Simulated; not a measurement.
## A frame of glassy nearly rigid 77ZrO2-23SiO2 (mol %) from 1800 K (90 atoms): where an added charge goes

Does an extra electron or hole in a frame of glassy nearly rigid 77ZrO2-23SiO2 (mol %) from 1800 K (90 atoms) stay spread out, or do the atoms trap it?

Method: Kohn-Sham DFT, PBE, PAW (set soft_1), plane waves.

**1. The starting structure**

The cell holds 90 atoms: 23 Zr, 7 Si and 60 O. Its edges and angles: a = 10.716 Å, b = 10.716 Å, c = 10.716 Å, α = 90.0°, β = 90.0°, γ = 90.0°. 90 atoms (23 Zr, 7 Si, 60 O) placed at random at 4.39 g/cm³, melted at 4000 K for 10 ps at fixed volume with the Morse and Coulomb pair potential with partial charges (Pedone, Malavasi, Menziani, Cormack and Segre, J. Phys. Chem. B 110, 11780 (2006)). Snapshot at the end of a hold of 10 ps at 1800 K and fixed volume.

Limits known from the start: The starting topology of bonds comes from the classical model, and needn't be the one that DFT or experiment would give. Only the Γ point is sampled, in a cell whose shortest periodic width is 11 Å.

**2. Single point at the start**

A single point comes first, to see the forces before anything moves.

File input.yaml:

```yaml
crystal:
  lattice:
    - [10.716, 0.0, 0.0]
    - [0.0, 10.716, 0.0]
    - [0.0, 0.0, 10.716]
  atoms:
    - { symbol: Zr, position: [0.1858, 0.81796, 0.3322] }
    - { symbol: Zr, position: [0.01229, 0.33872, 0.40934] }
    - { symbol: Zr, position: [0.25432, 0.6642, 0.64631] }
    - { symbol: Zr, position: [0.45949, 0.78465, 0.41998] }
    - { symbol: Zr, position: [0.12554, 0.10786, 0.22727] }
    - { symbol: Zr, position: [0.67132, 0.73114, 0.63706] }
    - { symbol: Zr, position: [0.45071, 0.73578, 0.85067] }
    - { symbol: Zr, position: [0.98048, 0.50038, 0.71602] }
    - { symbol: Zr, position: [0.96044, 0.87235, 0.75138] }
    - { symbol: Zr, position: [0.94662, 0.86967, 0.07435] }
    - { symbol: Zr, position: [0.66738, 0.98437, 0.86242] }
    - { symbol: Zr, position: [0.39845, 0.55251, 0.16414] }
    - { symbol: Zr, position: [0.45394, 0.98678, 0.11326] }
    - { symbol: Zr, position: [0.46058, 0.11748, 0.60805] }
    - { symbol: Zr, position: [0.84464, 0.17989, 0.66159] }
    - { symbol: Zr, position: [0.22602, 0.99638, 0.82261] }
    - { symbol: Zr, position: [0.86972, 0.73258, 0.3926] }
    - { symbol: Zr, position: [0.51466, 0.24516, 0.84664] }
    - { symbol: Zr, position: [0.08019, 0.56914, 0.13907] }
    - { symbol: Zr, position: [0.66261, 0.74061, 0.08243] }
    - { symbol: Zr, position: [0.99356, 0.24351, 0.95015] }
    - { symbol: Zr, position: [0.82023, 0.47927, 0.13452] }
    - { symbol: Zr, position: [0.71886, 0.9732, 0.37032] }
    - { symbol: Si, position: [0.43335, 0.38833, 0.53891] }
    - { symbol: Si, position: [0.2622, 0.47796, 0.88794] }
    - { symbol: Si, position: [0.13883, 0.05897, 0.55242] }
    - { symbol: Si, position: [0.69715, 0.52693, 0.85695] }
    - { symbol: Si, position: [0.70737, 0.42637, 0.43146] }
    - { symbol: Si, position: [0.36315, 0.25898, 0.30652] }
    - { symbol: Si, position: [0.84052, 0.16551, 0.17542] }
    - { symbol: O, position: [0.78242, 0.81491, 0.7563] }
    - { symbol: O, position: [0.03528, 0.17961, 0.56054] }
    - { symbol: O, position: [0.06252, 0.46494, 0.54869] }
    - { symbol: O, position: [0.8177, 0.28614, 0.0789] }
    - { symbol: O, position: [0.6483, 0.14086, 0.69626] }
    - { symbol: O, position: [0.91426, 0.31923, 0.77919] }
    - { symbol: O, position: [0.3551, 0.89837, 0.27926] }
    - { symbol: O, position: [0.56001, 0.86682, 0.97224] }
    - { symbol: O, position: [0.48198, 0.6927, 0.59284] }
    - { symbol: O, position: [0.96382, 0.48744, 0.29245] }
    - { symbol: O, position: [0.43958, 0.31014, 0.67] }
    - { symbol: O, position: [0.38314, 0.13347, 0.23382] }
    - { symbol: O, position: [0.68762, 0.79804, 0.45395] }
    - { symbol: O, position: [0.43452, 0.243, 0.45343] }
    - { symbol: O, position: [0.0501, 0.89852, 0.91328] }
    - { symbol: O, position: [0.95024, 0.67078, 0.05755] }
    - { symbol: O, position: [0.28593, 0.82122, 0.7808] }
    - { symbol: O, position: [0.86439, 0.90944, 0.2659] }
    - { symbol: O, position: [0.07969, 0.66058, 0.7298] }
    - { symbol: O, position: [0.54896, 0.8692, 0.72485] }
    - { symbol: O, position: [0.47726, 0.66188, 0.0347] }
    - { symbol: O, position: [0.13138, 0.44449, 0.83244] }
    - { symbol: O, position: [0.70876, 0.55167, 0.99217] }
    - { symbol: O, position: [0.91255, 0.07895, 0.07828] }
    - { symbol: O, position: [0.24364, 0.50844, 0.02617] }
    - { symbol: O, position: [0.86296, 0.03282, 0.80272] }
    - { symbol: O, position: [0.56929, 0.10552, 0.98003] }
    - { symbol: O, position: [0.60649, 0.87202, 0.21392] }
    - { symbol: O, position: [0.32932, 0.49139, 0.56994] }
    - { symbol: O, position: [0.76166, 0.5744, 0.46274] }
    - { symbol: O, position: [0.39691, 0.3903, 0.88266] }
    - { symbol: O, position: [0.81252, 0.54696, 0.74154] }
    - { symbol: O, position: [0.02976, 0.73108, 0.30156] }
    - { symbol: O, position: [0.14573, 0.21457, 0.08126] }
    - { symbol: O, position: [0.39208, 0.3928, 0.27197] }
    - { symbol: O, position: [0.11092, 0.92632, 0.17973] }
    - { symbol: O, position: [0.19084, 0.27368, 0.3229] }
    - { symbol: O, position: [0.23228, 0.64781, 0.22624] }
    - { symbol: O, position: [0.81809, 0.05658, 0.49263] }
    - { symbol: O, position: [0.49384, 0.63396, 0.30984] }
    - { symbol: O, position: [0.27346, 0.75266, 0.4856] }
    - { symbol: O, position: [0.13418, 0.00169, 0.40549] }
    - { symbol: O, position: [0.33842, 0.5935, 0.82317] }
    - { symbol: O, position: [0.82423, 0.34139, 0.51763] }
    - { symbol: O, position: [0.6968, 0.1313, 0.25067] }
    - { symbol: O, position: [0.78426, 0.87097, 0.99092] }
    - { symbol: O, position: [0.95451, 0.20346, 0.27164] }
    - { symbol: O, position: [0.75447, 0.64705, 0.21136] }
    - { symbol: O, position: [0.65802, 0.37787, 0.84186] }
    - { symbol: O, position: [0.72506, 0.39651, 0.29793] }
    - { symbol: O, position: [0.10015, 0.9717, 0.65501] }
    - { symbol: O, position: [0.90525, 0.80498, 0.55143] }
    - { symbol: O, position: [0.57183, 0.40988, 0.51002] }
    - { symbol: O, position: [0.53669, 0.9892, 0.47753] }
    - { symbol: O, position: [0.30184, 0.96828, 0.00542] }
    - { symbol: O, position: [0.98409, 0.43981, 0.05201] }
    - { symbol: O, position: [0.28109, 0.07755, 0.55894] }
    - { symbol: O, position: [0.59916, 0.6217, 0.81127] }
    - { symbol: O, position: [0.39924, 0.10625, 0.78965] }
    - { symbol: O, position: [0.12908, 0.1523, 0.83241] }
kpoints:
  mp_grid: { grid: [1, 1, 1] }
hamiltonian:
  xc: pbe
  pseudopotentials: { kind: paw, paw: { folder: soft_1 } }
scf:
  occupations: { method: fermi_dirac, width: 0.155 }
output:
  forces: true
```

Started as:

```console
$ dft run input.yaml --threads 4 --pin off --max-ram 8192MiB --backend cpu --events-out ev --progress --plain --runs-dir out
```

Numbers of over 12 decimals in the logs are rounded to 6 here.

Log:

```text
band count auto-derived: 430 (N_el = 664.0; filled up to band 332; 422 by the electrons, moments and atoms)
[...]
Pseudopotentials: kind: paw
Pseudopotential: Zr, paw, valence charge 12, recommended cutoff 420 eV (normal), soft_1/Zr.paw
Pseudopotential: Si, paw, valence charge 4, recommended cutoff 420 eV (normal), soft_1/Si.paw
Pseudopotential: O, paw, valence charge 6, recommended cutoff 420 eV (normal), soft_1/O.paw
[... 5 lines on functional and potentials left out ...]
Crystal: 90 atoms, lattice volume = 1230.547 Å³
Basis set: ecut = 420 eV, 23871 PW (Γ), exchange–correlation on 144×144×144 points (8 copies of the dense FFT grid, shifted against one another)
Bands: 430, of which v1, the nominal top of the filled ones, is band 332 counted from 1 (331 counted from 0)
Symmetry: 1 space group operations
Space group: P1 (ITA 1), of the structure as read, at distance tolerance 1.1e-4 Å
k-points: 1
[... 7 lines on functional and potentials left out ...]
Initial density: superposition of atomic densities (chi_scale 0.1, normalization cell, long waves 3 % of neutral atoms (reshape's long-wave potential 1.03 eV rms, cloud 2.41 Å wide))
Initial wavefunctions: pseudopotential atomic-orbital guess
[...]
SCF iter   1: F=—  HF=-134868.284298 eV  |F-HF|=—  |Δ(HF+E_count)|=         —  Δρ=7.31e-2  dr2=1.86e2  ethr=3.10e-3  ⟨swp⟩=6.0  Hψ=1615  notcnv=0
preconditioner: auto → LDOS  [metal: Δε(μ)=0.058 eV  Ē_g=10.723 eV  σ=0.155 eV  W_gap=0.09  n_scr=304 (ndim 8)  ℏωp=23.2 eV  f_vac=0.025  D(μ)=16.22/eV (n_scr^D=80)  β→1.0]
[...]
SCF iter  15: F=—  HF=-134840.278892 eV  |F-HF|=—  |Δ(HF+E_count)|=   2.14e-7  Δρ=2.82e-6  dr2=1.16e-7  ethr=7.00e-11  ⟨swp⟩=2.0  Hψ=655  notcnv=0  defer=10
SCF iter  16: F=-134840.278892 eV  HF=-134840.278892 eV  |F-HF|=1.82e-8  |Δ(HF+E_count)|=   5.40e-8  Δρ=1.97e-6  dr2=4.63e-8  ethr=1.51e-11  ⟨swp⟩=4.0  Hψ=1273  notcnv=0
SCF 1 converged in 16 iterations: F = -134840.278892 eV  dr2 = 4.63e-8
[...]
SCF converged after 16 iterations
Free energy (F): -134840.278892 eV
Harris-Foulkes:  -134840.278892 eV  (|F-HF|=1.82e-8)
Internal energy: -134840.275207 eV  (E = F + TS)
E sigma→0 (E₀):  -134840.277050 eV
Entropy (-TS):   -0.003685 eV (-0.041 meV/atom)
Fermi energy:    8.763953 eV
--- Per-component energies (eV) ---
[...]
Σ components = -134840.278892   (vs F -134840.278892, Δ=0.00e0)
--- Forces (eV/Å), atoms counted from 1 ---
  atom   1  Zr    -0.40136956     2.13813036    -2.18564496
  atom   2  Zr     0.00049448     1.28834993     2.02885439
  atom   3  Zr     0.25669278    -1.95588278     0.75075208
  atom   4  Zr     2.85874504     0.76547292    -0.79788783
[...]
atom  90  O     -1.54641892     0.09386851     1.22164957
  max |Σ_I F_I| component: 6.83e-5 eV/Å
```

Elapsed: 22 s, on 4 threads of Arm Neoverse V2, shared host; peak memory 1.7 GiB.

The column dr2 measures how far the density is from self-consistency, as an energy; F and HF (Harris–Foulkes) agree once it is small.

The r.m.s. force at the start is 1.9 eV/Å.

**3. Relaxation**

With the cell held, the atoms are moved downhill towards a nearby minimum.

File input.yaml:

```yaml
crystal:
  lattice:
    - [10.716, 0.0, 0.0]
    - [0.0, 10.716, 0.0]
    - [0.0, 0.0, 10.716]
  atoms:
    [... the 90 atom lines of step 2 ...]
kpoints:
  mp_grid: { grid: [1, 1, 1] }
hamiltonian:
  xc: pbe
  pseudopotentials: { kind: paw, paw: { folder: soft_1 } }
scf:
  occupations: { method: fermi_dirac, width: 0.155 }
output:
  forces: true
relax:
  f_tol: 0.05
  max_steps: 120
```

Log:

```text
[...]
Crystal: 90 atoms, lattice volume = 1230.547 Å³
Basis set: ecut = 420 eV, 23871 PW (Γ), exchange–correlation on 144×144×144 points (8 copies of the dense FFT grid, shifted against one another)
Bands: 430, of which v1, the nominal top of the filled ones, is band 332 counted from 1 (331 counted from 0)
Symmetry: 1 space group operations
[...]
k-points: 1
[...]
SCF iter   1: F=—  HF=-134868.284297 eV  |F-HF|=—  |Δ(HF+E_count)|=         —  Δρ=7.31e-2  dr2=1.86e2  ethr=3.10e-3  ⟨swp⟩=6.0  Hψ=1615  notcnv=0
[...]
SCF iter  10: F=—  HF=-134840.278781 eV  |F-HF|=—  |Δ(HF+E_count)|=   2.25e-4  Δρ=1.12e-4  dr2=1.57e-4  ethr=1.05e-7  ⟨swp⟩=2.0  Hψ=659  notcnv=0  defer=10
SCF iter  11: F=-134840.278880 eV  HF=-134840.278858 eV  |F-HF|=2.26e-5  |Δ(HF+E_count)|=   7.72e-5  Δρ=4.44e-5  dr2=3.05e-5  ethr=9.41e-9  ⟨swp⟩=2.0  Hψ=1424  notcnv=0
SCF 1 converged in 11 iterations: F = -134840.278880 eV  dr2 = 3.05e-5
[...]
relax step   1: F+E_penalty+E_count = -134840.27888036 eV  Δ(F+E_penalty+E_count) = +0.000e0 eV  max|allowed force component| = 7.844e0 eV/Å  Δτ_max = 0.0000 Å  (11 SCF iters, dr2 threshold 6.25e-5 eV, accepted)
[...]
relax step   2: F+E_penalty+E_count = -134851.04852906 eV  Δ(F+E_penalty+E_count) = -1.077e1 eV  max|allowed force component| = 4.631e0 eV/Å  Δτ_max = 0.1949 Å  (8 SCF iters, dr2 threshold 1.00e-4 eV, accepted)
[...]
relax step   3: F+E_penalty+E_count = -134855.01233837 eV  Δ(F+E_penalty+E_count) = -3.964e0 eV  max|allowed force component| = 2.304e0 eV/Å  Δτ_max = 0.2000 Å  (8 SCF iters, dr2 threshold 1.00e-4 eV, accepted)
relax step   4: F+E_penalty+E_count = -134857.02799204 eV  Δ(F+E_penalty+E_count) = -2.016e0 eV  max|allowed force component| = 5.350e-1 eV/Å  Δτ_max = 0.1975 Å  (8 SCF iters, dr2 threshold 1.00e-4 eV, accepted)
relax step   5: F+E_penalty+E_count = -134857.57003177 eV  Δ(F+E_penalty+E_count) = -5.420e-1 eV  max|allowed force component| = 3.809e-1 eV/Å  Δτ_max = 0.2000 Å  (8 SCF iters, dr2 threshold 1.79e-5 eV, accepted)
relax step   6: F+E_penalty+E_count = -134857.81867783 eV  Δ(F+E_penalty+E_count) = -2.486e-1 eV  max|allowed force component| = 3.461e-1 eV/Å  Δτ_max = 0.2000 Å  (8 SCF iters, dr2 threshold 9.07e-6 eV, accepted)
relax step   7: F+E_penalty+E_count = -134857.96477712 eV  Δ(F+E_penalty+E_count) = -1.461e-1 eV  max|allowed force component| = 2.481e-1 eV/Å  Δτ_max = 0.2000 Å  (6 SCF iters, dr2 threshold 6.07e-5 eV, accepted)
relax step   8: F+E_penalty+E_count = -134858.07330749 eV  Δ(F+E_penalty+E_count) = -1.085e-1 eV  max|allowed force component| = 2.557e-1 eV/Å  Δτ_max = 0.1904 Å  (7 SCF iters, dr2 threshold 3.16e-5 eV, accepted)
relax step   9: F+E_penalty+E_count = -134858.22301145 eV  Δ(F+E_penalty+E_count) = -1.497e-1 eV  max|allowed force component| = 2.106e-1 eV/Å  Δτ_max = 0.2000 Å  (7 SCF iters, dr2 threshold 3.36e-5 eV, accepted)
relax step  10: F+E_penalty+E_count = -134858.28209062 eV  Δ(F+E_penalty+E_count) = -5.908e-2 eV  max|allowed force component| = 3.344e-1 eV/Å  Δτ_max = 0.1953 Å  (7 SCF iters, dr2 threshold 3.01e-5 eV, accepted)
relax step  11: F+E_penalty+E_count = -134858.32136712 eV  Δ(F+E_penalty+E_count) = -3.928e-2 eV  max|allowed force component| = 1.487e-1 eV/Å  Δτ_max = 0.1402 Å  (6 SCF iters, dr2 threshold 7.59e-5 eV, accepted)
relax step  12: F+E_penalty+E_count = -134858.33135885 eV  Δ(F+E_penalty+E_count) = -9.992e-3 eV  max|allowed force component| = 9.409e-2 eV/Å  Δτ_max = 0.0586 Å  (6 SCF iters, dr2 threshold 4.37e-6 eV, accepted)
[...]
relax step  13: F+E_penalty+E_count = -134858.33369786 eV  Δ(F+E_penalty+E_count) = -2.339e-3 eV  max|allowed force component| = 3.402e-2 eV/Å  Δτ_max = 0.0194 Å  (8 SCF iters, accepted)
SCF converged after 8 iterations
Free energy (F): -134858.333698 eV
[...]
Internal energy: -134858.333536 eV  (E = F + TS)
E sigma→0 (E₀):  -134858.333617 eV
Entropy (-TS):   -0.000162 eV (-0.002 meV/atom)
Fermi energy:    8.645529 eV
[...]
Σ components = -134858.333698   (vs F -134858.333698, Δ=0.00e0)
--- Forces (eV/Å), atoms counted from 1 ---
  atom   1  Zr    -0.00079578    -0.00692025    -0.00897985
  atom   2  Zr     0.00015505    -0.00903830    -0.02790900
  atom   3  Zr     0.00557820     0.00753656    -0.00093469
  atom   4  Zr     0.00240296    -0.00763959    -0.01507385
[...]
atom  90  O      0.00894541    -0.00754045    -0.00623390
  max |Σ_I F_I| component: 2.30e-5 eV/Å
--- Relaxed structure (13 steps of the walk, 13 accepted, 0 SCFs on fresh bases) ---
  F+E_penalty+E_count = -134858.33369786 eV   max|allowed force component| = 3.402e-2 eV/Å
  atoms:
    - { symbol: Zr, position: [0.181743, 0.827424, 0.319389] }
    - { symbol: Zr, position: [-0.00595271, 0.335264, 0.420419] }
    - { symbol: Zr, position: [0.297411, 0.660750, 0.627707] }
    - { symbol: Zr, position: [0.471796, 0.801186, 0.404142] }
[...]
- { symbol: O, position: [0.125004, 0.142014, 0.862479] }
```

Run time: 2.4 min. Hardware: 4 threads; peak memory 1.7 GiB; 9.1 min of CPU time.

The relaxation converged after 13 steps, 18.1 eV below its start, with a largest force component of 0.034 eV/Å.

(Part 1 of 4 ends here.)

[Logs are printed without paths, hosts, clocks, repeated set-up lines and the standing remarks that a program may print on its own settings, such as how far it seeks lower states.]

[Hosts, paths, dates, database ids (printed as entryN), source tags and the programs' standing remarks are cut or masked in the printed files.]
